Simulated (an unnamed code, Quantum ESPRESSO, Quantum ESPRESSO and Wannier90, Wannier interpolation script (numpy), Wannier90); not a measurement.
**VS2: anomalous Hall and Nernst conductivities from Wannier functions**

Wanted: a Wannier model of VS2 with spin–orbit coupling, checked against the run, and its Hall response.

Program: Quantum ESPRESSO and Wannier90. Level of theory: PBE, plane waves, spinors with spin–orbit coupling; Wannier interpolation. Results are calculated unless marked as measured.

Report form: the programs' logs are mostly left out.

## 1. The structure

It takes space group R-3m (No. 166, trigonal). The conventional cell has a = 3.269 Å, b = 3.269 Å, c = 18.424 Å, α = 90.00°, β = 90.00°, γ = 120.00°. Nearest to V lie 6 S at 2.36 Å. Nearest to S lie 3 V at 2.36 Å. Farther neighbours and most contacts between anions are not listed.

The cell is taken from the Materials Project. The cell comes from a database of computed structures and need not be a phase that has been made.

## 2. Self-consistent run

Without spin–orbit coupling the anomalous Hall conductivity of a collinear magnet vanishes, so the run uses two-component states. It also sets the energy scale for the windows of the Wannier step. With the coupling on, the direction of the moments lowers the symmetry and decides which components may be finite.

Starting order: parallel moments, majority spin along (0.00, 0.00, 1.00).

File scf.in:

```
&control
  calculation = 'scf', prefix = 'w', outdir = './tmp', pseudo_dir = './pseudo'
/
&system
  ibrav = 0, nat = 3, ntyp = 2
  ecutwfc = 71
  occupations = 'smearing', smearing = 'fd', degauss = 0.003675
  nbnd = 39
  noncolin = .true., lspinorb = .true.
  starting_magnetization(1) = 0.231, angle1(1) = 0.0000, angle2(1) = 0.0000
/
&electrons
  conv_thr = 1e-09, mixing_beta = 0.4, mixing_mode = 'plain', electron_maxstep = 100
/
CELL_PARAMETERS angstrom
 1.63427494 0.94354908 6.14134212
 -1.63427494 0.94354908 6.14134212
 0.00000000 -1.88709815 6.14134212
ATOMIC_SPECIES
 V 1.0 V.upf
 S 1.0 S.upf
ATOMIC_POSITIONS crystal
 V 0.00000000 0.00000000 0.00000000
 S 0.74390663 0.74390663 0.74390663
 S 0.25609337 0.25609337 0.25609337
K_POINTS automatic
 8 8 8 0 0 0
```

Launch:

```sh
> OMP_NUM_THREADS=1 mpirun -n 4 pw.x -nk 4 -in scf.in > scf.out
```

It took 8.7 min on 4 MPI ranks of Arm Neoverse V1, shared host; 35 min of CPU time.

Read from the output:

- Fermi energy: 7.901 eV
- magnetization: 0, 0, 0.72 μB
- absolute magnetization: 1 μB

Spin moment in the sphere by atom:

```csv
atom,x (μB),y (μB),z (μB),size
V1,0.000,0.000,0.695,0.695
S2,0.000,0.000,-0.047,0.047
S3,0.000,0.000,-0.047,0.047
```

The largest moment ends at 0.69 μB, far under the largest typed one.

## 3. Reference path

A path that lies mostly off the mesh serves as the test of the interpolation.

File bands.in:

```
&control
  calculation = 'bands', prefix = 'w', outdir = './tmp', pseudo_dir = './pseudo', verbosity = 'low'
/
&system
  ibrav = 0, nat = 3, ntyp = 2
  ecutwfc = 71
  occupations = 'smearing', smearing = 'fd', degauss = 0.003675
  nbnd = 39
  noncolin = .true., lspinorb = .true.
  starting_magnetization(1) = 0.231, angle1(1) = 0.0000, angle2(1) = 0.0000
/
&electrons
  conv_thr = 1e-09, mixing_beta = 0.4, mixing_mode = 'plain', electron_maxstep = 100, diago_full_acc = .true.
/
CELL_PARAMETERS angstrom
 1.63427494 0.94354908 6.14134212
 -1.63427494 0.94354908 6.14134212
 0.00000000 -1.88709815 6.14134212
ATOMIC_SPECIES
 V 1.0 V.upf
 S 1.0 S.upf
ATOMIC_POSITIONS crystal
 V 0.00000000 0.00000000 0.00000000
 S 0.74390663 0.74390663 0.74390663
 S 0.25609337 0.25609337 0.25609337
K_POINTS crystal_b
6
 0.00000000 0.00000000 0.00000000 10
 0.50000000 0.50000000 0.50000000 10
 0.81759672 0.18240328 0.50000000 10
 0.50000000 -0.18240328 0.18240328 10
 0.50000000 -0.00000000 0.00000000 10
 0.00000000 0.00000000 0.00000000 10
```

Launch:

```sh
> OMP_NUM_THREADS=1 mpirun -n 4 pw.x -nk 4 -in bands.in > bands.out
```

It took 4.5 min on 4 MPI ranks; 18 min of CPU time.

## 4. Non-self-consistent run

This interface needs every point of a uniform mesh, without symmetry, and many empty states for the outer window.

File nscf.in:

```
&control
  calculation = 'nscf', prefix = 'w', outdir = './tmp', pseudo_dir = './pseudo', verbosity = 'low'
/
&system
  ibrav = 0, nat = 3, ntyp = 2
  ecutwfc = 71
  occupations = 'smearing', smearing = 'fd', degauss = 0.003675
  nbnd = 52
  noncolin = .true., lspinorb = .true.
  starting_magnetization(1) = 0.231, angle1(1) = 0.0000, angle2(1) = 0.0000
  nosym = .true., noinv = .true.
/
&electrons
  conv_thr = 1e-09, mixing_beta = 0.4, mixing_mode = 'plain', electron_maxstep = 100, diago_full_acc = .true.
/
CELL_PARAMETERS angstrom
 1.63427494 0.94354908 6.14134212
 -1.63427494 0.94354908 6.14134212
 0.00000000 -1.88709815 6.14134212
ATOMIC_SPECIES
 V 1.0 V.upf
 S 1.0 S.upf
ATOMIC_POSITIONS crystal
 V 0.00000000 0.00000000 0.00000000
 S 0.74390663 0.74390663 0.74390663
 S 0.25609337 0.25609337 0.25609337
K_POINTS crystal
125
 0.0000000000 0.0000000000 0.0000000000 0.00800000
 0.0000000000 0.0000000000 0.2000000000 0.00800000
 0.0000000000 0.0000000000 0.4000000000 0.00800000
 ... (the rest of the uniform mesh)
```

Launch:

```sh
> OMP_NUM_THREADS=1 mpirun -n 4 pw.x -nk 4 -in nscf.in > nscf.out
```

Run time: 14 min. Hardware: 4 MPI ranks; 56 min of CPU time.

## 5. Overlaps, projections and spin matrices

Overlaps between neighbouring points give spreads and the position operator; the spin matrices serve the spin current.

File pw2wan.in:

```
&inputpp
  outdir = './tmp', prefix = 'w', seedname = 'w'
  write_mmn = .true., write_amn = .true., write_spn = .true., spn_formatted = .true.
/
```

Launch:

```sh
> OMP_NUM_THREADS=1 mpirun -n 4 pw2wannier90.x -in pw2wan.in > pw2wannier90.out
```

Run time: 88 s. Hardware: 4 MPI ranks; 5.9 min of CPU time.

## 6. A changed input

This run tests a mistake that is easy to make.

File w.win:

```
num_wann = 26
num_bands = 44
exclude_bands = 1-8
dis_win_max = 19.97
dis_froz_max = 10.9
dis_num_iter = 200
dis_conv_tol = 1e-7
dis_mix_ratio = 0.8
num_iter = 200
conv_tol = 1e-6
conv_window = 4
num_print_cycles = 50
guiding_centres = true
spinors = true
spn_formatted = true
write_u_matrices = true
begin projections
f=0.000000,0.000000,0.000000:s;d
f=0.743907,0.743907,0.743907:s;p
f=0.256093,0.256093,0.256093:s;p
end projections
begin unit_cell_cart
ang
 1.63427494 0.94354908 6.14134212
 -1.63427494 0.94354908 6.14134212
 0.00000000 -1.88709815 6.14134212
end unit_cell_cart
begin atoms_frac
V 0.00000000 0.00000000 0.00000000
S 0.74390663 0.74390663 0.74390663
S 0.25609337 0.25609337 0.25609337
end atoms_frac
mp_grid = 5 5 5
begin kpoints
 0.0000000000 0.0000000000 0.0000000000
 0.0000000000 0.0000000000 0.2000000000
 0.0000000000 0.0000000000 0.4000000000
 ... (the rest of the uniform mesh)
end kpoints
```

Launch:

```sh
> OMP_NUM_THREADS=1 wannier90.x w > wannier90_bad.out
```

The program refused the input before any cycle.

The program's message: “w.amn has too many projections to be used without selecting a subset”

The fault put into the input: num_wann against the projections.

The number of functions must equal the number of projections that were written, unless a subset of them is selected.

## 7. Subspace and localisation

Wannier90 first disentangles the subspace, then fixes the gauge.

Edit w.win of step 6 so:

```diff
@@ -1,2 +1,2 @@
-num_wann = 26
+num_wann = 28
 num_bands = 44
```

Launch:

```sh
> OMP_NUM_THREADS=1 mpirun -n 4 wannier90.x w > wannier90.out
```

Numbers from this step:

```
gauge-invariant spread : 31.73 Å²
diagonal spread        : 0.02401 Å²
off-diagonal spread    : 5.956 Å²
total spread           : 37.71 Å²
```

## 8. Check of the interpolation

Before any sum the model is held against the path.

File w.win:

```
(the same file with)
geninterp = true
```

Launch:

```sh
> OMP_NUM_THREADS=1 postw90.x w > geninterp.out
```

Wannier model against the run's bands. Electronic bands along the path, in eV, zero at the Fermi level; # counts the bands kept:

```csv
point,#9,#10,#11,#12,#13,#14,#15,#16
Γ,-0.68,-0.67,-0.27,0.05,0.13,0.14,0.20,0.20
halfway,-0.67,-0.67,0.01,0.09,0.10,0.12,0.18,0.21
T,-0.67,-0.67,-0.02,0.06,0.07,0.15,0.20,0.20
halfway,-2.61,-2.38,-1.49,-1.45,-0.31,0.32,0.54,0.84
H2,-2.90,-2.76,-2.74,-2.62,0.15,0.47,0.55,1.02
halfway,-2.91,-2.79,-2.77,-2.67,0.15,0.48,0.56,1.03
H0,-2.89,-2.76,-2.74,-2.64,0.15,0.47,0.55,1.02
halfway,-2.86,-2.77,-2.68,-2.62,-0.09,0.45,0.63,0.69
L,-2.48,-2.44,-1.48,-1.44,-0.91,-0.19,0.28,0.81
halfway,-1.59,-1.34,-1.24,-1.22,-0.69,0.07,0.66,0.72
Γ,-0.68,-0.67,-0.27,0.05,0.13,0.14,0.20,0.20
```

The same for DFT:

```csv
point,#9,#10,#11,#12,#13,#14,#15,#16
Γ,-0.68,-0.67,-0.27,0.05,0.13,0.14,0.20,0.20
T,-0.67,-0.67,-0.02,0.06,0.07,0.15,0.20,0.20
H2,-2.88,-2.76,-2.70,-2.62,0.15,0.45,0.54,1.02
H0,-2.88,-2.76,-2.70,-2.62,0.15,0.45,0.54,1.02
L,-2.44,-2.41,-1.49,-1.44,-0.91,-0.20,0.28,0.82
Γ,-0.68,-0.67,-0.27,0.05,0.13,0.14,0.20,0.20
```

Read from the output:

```
miss along the path near the Fermi energy, r.m.s.  : 0.01 eV
miss along the path near the Fermi energy, largest : 0.0459 eV
```

## 9. Hall conductivity by postw90

postw90 sums the same curvature point by point at zero temperature, here on a coarse mesh as a check of size and sign.

File w.win:

```
(the same file with)
berry = true
berry_task = ahc
berry_kmesh = 20 20 20
fermi_energy_min = 6.9008
fermi_energy_max = 8.9008
fermi_energy_step = 0.1
```

Launch:

```sh
> OMP_NUM_THREADS=1 mpirun -n 4 postw90.x w > ahc.out
```

T = 0 K, mesh [20, 20, 20]. The anomalous Hall conductivity by shift of the Fermi energy, zero at the Fermi energy typed for the model:

```csv
shift of the Fermi energy (eV),yz (S/cm),zx (S/cm),xy (S/cm)
-1.000,0.1,-8.3,-80.9
-0.900,-0.9,10.8,144
-0.800,-0.3,75.2,22.9
-0.700,0,0.4,108
-0.600,0,0.5,99.8
-0.500,0,-0.1,-10.3
-0.400,0,-1,28.8
-0.300,0,-2.2,314
-0.200,0,0,-113
-0.100,0.3,0.1,-97.8
0.000,0,0.5,-247
0.100,-0.2,-0.4,10.4
0.200,-0.1,0.3,902
0.300,-0.4,4.6,-135
0.400,0.9,80.8,-373
0.500,-0.2,10.7,773
0.600,11.9,33.2,230
0.700,-0.3,-2.6,76.3
0.800,0.3,-0.1,-150
0.900,0,0.6,-6.8
1.000,0,3.8,-3.2
```

The scan is centred on the Fermi energy typed for the model. At zero temperature and on this coarse mesh it is a rough check: at zero shift it gives (0, 0, -247) S/cm, and the dense sum at 300 K, made further on, gives (0, 0, -108) at a Fermi energy moved by -41 meV. The two lie far apart, so the check confirms nothing.

## 10. Berry-phase sums

Now the model is summed over the zone. Several meshes show the convergence; the finer ones use the symmetry of the state to skip equivalent points.

A script takes Wannier90's subspace and gauge as they are, with no iterations of its own, and reads the exact spin matrices. Pairs of states closer than 0.02 eV are damped in the spin and orbital sums (the key broadening serves the optics alone). Meshes are rounded to multiples of the Wannier mesh, and the results are averaged over the point group, which imposes its zeros and equalities. Vectors are given as (σ_yz, σ_zx, σ_xy). The axis is that of the majority spin, which the programs print as a positive magnetization (up less down electrons); the magnetic moment of electrons points against their spin, so papers that count along it give the other sign.

File berry.in:

```
seed = w
model = wannier90
reduce_mesh = true
fermi_energy = 7.90078
temperature = 300
threads = 4
electrons = 17
moments = 0.000 0.000 0.695  0.000 -0.000 -0.047  0.000 -0.000 -0.047
meshes = 30 30 30  60 60 60  90 90 90
outer_window = -6.67 19.97
frozen_window = -6.67 10.9
broadening = 0.1
plane = -0.5 -0.5 -0.0  1 0 0  0 1 0
plane_points = 61
node_window = 0.2
node_mesh = 14
```

Launch:

```sh
> python berry.py berry.in
```

Wall time 64 s (4 threads); peak memory 0.43 GiB.

Counting electrons on the dense mesh moves the Fermi energy by -41 meV from the typed one; the mesh and smearing of the self-consistent run and the miss of the model all enter. All sums of the script use the moved value.

The model follows the run's bands within 1.5 eV of the Fermi energy to 10 meV r.m.s. and 46 meV at worst, inside the 50 and 400 meV that were set as limits.

On the meshes from coarse to fine the Hall conductivity along the spin axis at 300 K reads -85, -113 and -108 S/cm. The last step changes it by about 4 %.

On the meshes from coarse to fine the spin Hall component z:xy at 300 K reads 11, 1 and 3 (hbar/e) S/cm. The value is small, and the last step changes it by about 2.

T = 300 K, mesh [90, 90, 90]. Table of anomalous Hall conductivity, xy by shift of the Fermi energy, zero at the neutral filling:

```csv
shift of the Fermi energy (eV),"anomalous Hall conductivity, xy (S/cm)"
-1.50,-115
-1.35,-10.5
-1.20,-34.7
-1.05,-102
-0.95,-69.4
-0.80,21.7
-0.65,76.7
-0.50,85.4
-0.35,72.4
-0.20,74.2
-0.05,-16.1
0.00,-108
0.05,-213
0.20,-78.9
0.35,-63.6
0.50,243
0.65,411
0.80,43.3
0.95,-43.7
1.05,-43.6
1.20,-2.9
1.35,-510
1.50,-144
```

Bands and moments of 0 K. The anomalous Nernst conductivity, xy by T:

```csv
T (K),"anomalous Nernst conductivity, xy (A/(m K))"
50,0.306
100,0.586
150,0.834
200,1.07
300,1.44
400,1.64
500,1.69
```

T = 300 K, mesh [90, 90, 90]. The spin Hall conductivity, z:xy by shift of the Fermi energy, zero at the neutral filling:

```csv
shift of the Fermi energy (eV),"spin Hall conductivity, z:xy ((hbar/e) S/cm)"
-1.50,-28.5
-1.40,14.6
-1.35,39.3
-1.25,47.1
-1.20,45.6
-1.10,45
-1.00,42.2
-0.95,47.4
-0.85,57.8
-0.75,41.7
-0.70,34.3
-0.60,27.5
-0.55,28.8
-0.45,33.5
-0.35,32.9
-0.30,30.8
-0.20,44
-0.10,36.8
-0.05,20.3
0.00,2.7
0.05,5.5
0.10,50.7
0.20,87.5
0.30,63.2
0.35,99.8
0.45,143
0.55,-88.6
0.60,-97.4
0.70,25.2
0.75,26.5
0.85,-3.9
0.95,-20.9
1.00,-26.9
1.10,-11.3
1.20,-7.6
1.25,-20
1.35,-241
1.40,-294
1.50,-73.1
```

Sign(Ω) log10(1 + |Ω|/Å²), Ω along z of the filled states over k along [1.0, 0.0, 0.0] and k along [0.0, 1.0, 0.0].

Values, 12 rows by 16 columns, each cell a mean:
```
-0.01 -0.03 -0.01  0.01  0.00 -0.02 -0.04 -0.02 -0.02 -0.03 -0.03  0.00 -0.01 -0.03 -0.01 -0.01
-0.03  0.00  0.00  0.00  0.00 -0.01 -0.03 -0.02 -0.02 -0.02 -0.03 -0.03 -0.02 -0.01 -0.01 -0.03
 0.01  0.00  0.00  0.00  0.01 -0.02 -0.02 -0.02 -0.02 -0.02 -0.03 -0.01  0.00 -0.01 -0.03 -0.01
 0.00  0.00  0.00  0.00 -0.01 -0.02 -0.02 -0.01  0.00  0.00  0.02  0.02 -0.01 -0.03 -0.03  0.00
-0.03 -0.03 -0.03 -0.02 -0.02 -0.02 -0.01  0.07  0.17  0.16  0.08  0.00 -0.03 -0.03 -0.03 -0.03
-0.03 -0.02 -0.02 -0.02 -0.02  0.01  0.12  0.44  0.62  0.30  0.07 -0.01 -0.02 -0.02 -0.02 -0.02
-0.02 -0.02 -0.02 -0.02 -0.01  0.07  0.30  0.62  0.44  0.12  0.01 -0.02 -0.02 -0.02 -0.02 -0.03
-0.03 -0.03 -0.03 -0.03  0.00  0.08  0.16  0.17  0.07 -0.01 -0.02 -0.02 -0.02 -0.03 -0.03 -0.03
 0.00 -0.03 -0.03 -0.01  0.02  0.02  0.00  0.00 -0.01 -0.02 -0.02 -0.01  0.00  0.00  0.00  0.00
-0.01 -0.03 -0.01  0.00 -0.01 -0.03 -0.02 -0.02 -0.02 -0.02 -0.02  0.01  0.00  0.00  0.00  0.01
-0.03 -0.01 -0.01 -0.02 -0.03 -0.03 -0.02 -0.02 -0.02 -0.03 -0.01  0.00  0.00  0.00  0.00 -0.03
-0.01 -0.01 -0.03 -0.01  0.00 -0.03 -0.03 -0.02 -0.02 -0.04 -0.02  0.00  0.01 -0.01 -0.03 -0.01
```
Columns: k along [1.0, 0.0, 0.0] from -0.5 to 0.5; rows upwards: k along [0.0, 1.0, 0.0] from -0.5 to 0.5.

Touching points found near the Fermi energy:

```csv
k1,k2,k3,lower band of the model,E - EF (eV),Chern number (0: line or unresolved)
0.2314,0.2314,0.2314,16,0.135,-1
0.2395,0.2395,0.2395,17,0.146,1
-0.2395,-0.2395,-0.2395,17,0.146,-1
```

Lorentzian half width 0.1 eV; sound only where both levels lie in the frozen window. The interband conductivity by photon energy:

```csv
photon energy (eV),Re xx = Re yy (S/cm),Re zz (S/cm),Re xy (S/cm),Im xy (S/cm)
0.0000,675,125,-128,0
0.2500,1085,138,-142,-104
0.5000,2597,238,-17,-167
0.7500,4329,360,110,-119
1.0000,4442,547,106,28
1.2500,3547,909,35,47
1.5000,3046,876,5,31
1.7500,2381,930,0,15
2.0000,2189,895,1,11
2.2500,2269,990,20,9
2.5000,2409,1087,20,49
2.7500,2967,1199,-49,61
3.0000,3290,1690,-68,4
3.2500,3799,2449,-49,-27
3.5000,5110,4531,-30,-50
3.7500,6468,4735,9,-43
4.0000,6707,5466,18,-23
4.2500,6391,5681,14,-12
4.5000,5839,6440,8,-20
4.7500,5800,6806,32,-14
5.0000,5434,5738,27,42
5.2500,4588,4402,-49,14
5.5000,3576,3890,6,-30
5.7500,3081,3649,1,-9
6.0000,2869,3974,23,-17
```

## 11. Spin Hall conductivity by postw90

postw90 gives one component by its own formula, as a check of size and sign.

File w.win:

```
(the same file with)
berry = true
berry_task = shc
shc_method = qiao
berry_kmesh = 20 20 20
shc_alpha = 1
shc_beta = 2
shc_gamma = 3
kubo_adpt_smr = false
kubo_smr_fixed_en_width = 0.05
fermi_energy_min = 6.9008
fermi_energy_max = 8.9008
fermi_energy_step = 0.1
```

Launch:

```sh
> OMP_NUM_THREADS=1 mpirun -n 4 postw90.x w > shc.out
```

T = 0 K, mesh [20, 20, 20]. Table of spin Hall conductivity, z:xy by shift of the Fermi energy, zero at the Fermi energy typed for the model:

```csv
shift of the Fermi energy (eV),"spin Hall conductivity, z:xy ((hbar/e) S/cm)"
-1.000,9.8
-0.900,5.5
-0.800,59.7
-0.700,38.3
-0.600,39.7
-0.500,-16.5
-0.400,4.4
-0.300,145
-0.200,-40.3
-0.100,1.2
0.000,-74.7
0.100,84
0.200,216
0.300,4.4
0.400,148
0.500,-171
0.600,-48.6
0.700,-15.8
0.800,-37.1
0.900,-12.1
1.000,-5.2
```

The scan is centred on the Fermi energy typed for the model. At zero temperature and on this coarse mesh it is a rough check: at zero shift it gives -74.7, and the dense sum at 300 K gave 2.7 for this component, at a Fermi energy moved by -41 meV. The two also damp close pairs of states differently (0.05 and 0.02 eV), which matters where spin–orbit splittings are that small.

## 12. Size in conductance quanta

The volume an atom is 18.94 Å³, and its cube root, d = 2.67 Å, serves as a length scale. One conductance quantum over that length gives (e²/h)/d = 3.874×10⁻⁵ S / 2.67×10⁻⁸ cm = 1451 S/cm. The computed -108 S/cm is -0.07 of that. For a sample with a resistivity of 50 μΩ cm (σ = 2×10⁴ S/cm, a value assumed for the example) the Hall angle would be -108/20000 = -0.54 %.

## 13. What came out

```json
{"state": "ferromagnetic", "anomalous Hall conductivity at 300 K (yz, zx, xy)": "0, 0, -108 S/cm", "anomalous Nernst conductivity at 300 K (yz, zx, xy)": "0, 0, 1.44 A/(m K)", "spin Hall conductivity z:xy (spin:current,field) at 300 K": "3 (hbar/e) S/cm", "Wannier functions": "28, miss along the path 10 meV r.m.s. near the Fermi energy"}
```

**Reading.** At 300 K the intrinsic Hall conductivity along the spin axis is -108 S/cm. The spin Hall conductivity z:xy is 3 (hbar/e) S/cm (in doubt, see below). In doubt: the spin Hall value (on the coarsest mesh the averaging over the point group removed a part that isn't small against it). A shift of the Fermi energy by ±0.1 eV moves the largest component between -284 and 44.5 S/cm, so doping, disorder or another functional can change it much. The Nernst value follows the slope of the Hall curve: the Mott formula on that slope gives 1.4 A/(m K) against 1.4 from the full integral. The curvature on the map reaches about 15 Å². The search found 3 touching points with a Chern number within 0.2 eV of the Fermi energy; their charges sum to -1, so the list is not whole. In the results only the spin Hall component with the spin along the moments is given; where spin–orbit splittings are small, it also hangs on the damping of close pairs (0.02 eV here). Only the intrinsic part is computed; wherever there are carriers, scattering adds side-jump and skew parts of either sign. The moments ended far under the typed ones, so the state and its Hall response may hang strongly on the settings. The cell comes from a database of computed structures and need not be a phase that has been made.

[Logs and program files are shortened in this print: banners, set-up blocks, solver, clock and traceback lines can be left out without a mark of their own.]

[Logs are printed without paths, hosts, clocks, repeated set-up lines and the standing remarks that a program may print on its own settings, such as how far it seeks lower states.]

[Hosts, paths, dates, database ids (printed as entryN), source tags and the programs' standing remarks are cut or masked in the printed files.]

[Where a cell is said to come from a database of computed structures, the database is the Materials Project.]

[Lattice constants of own cells that a recipe calls measured were typed without a cited source.]

[This study's Quantum ESPRESSO runs used version 7.5.]
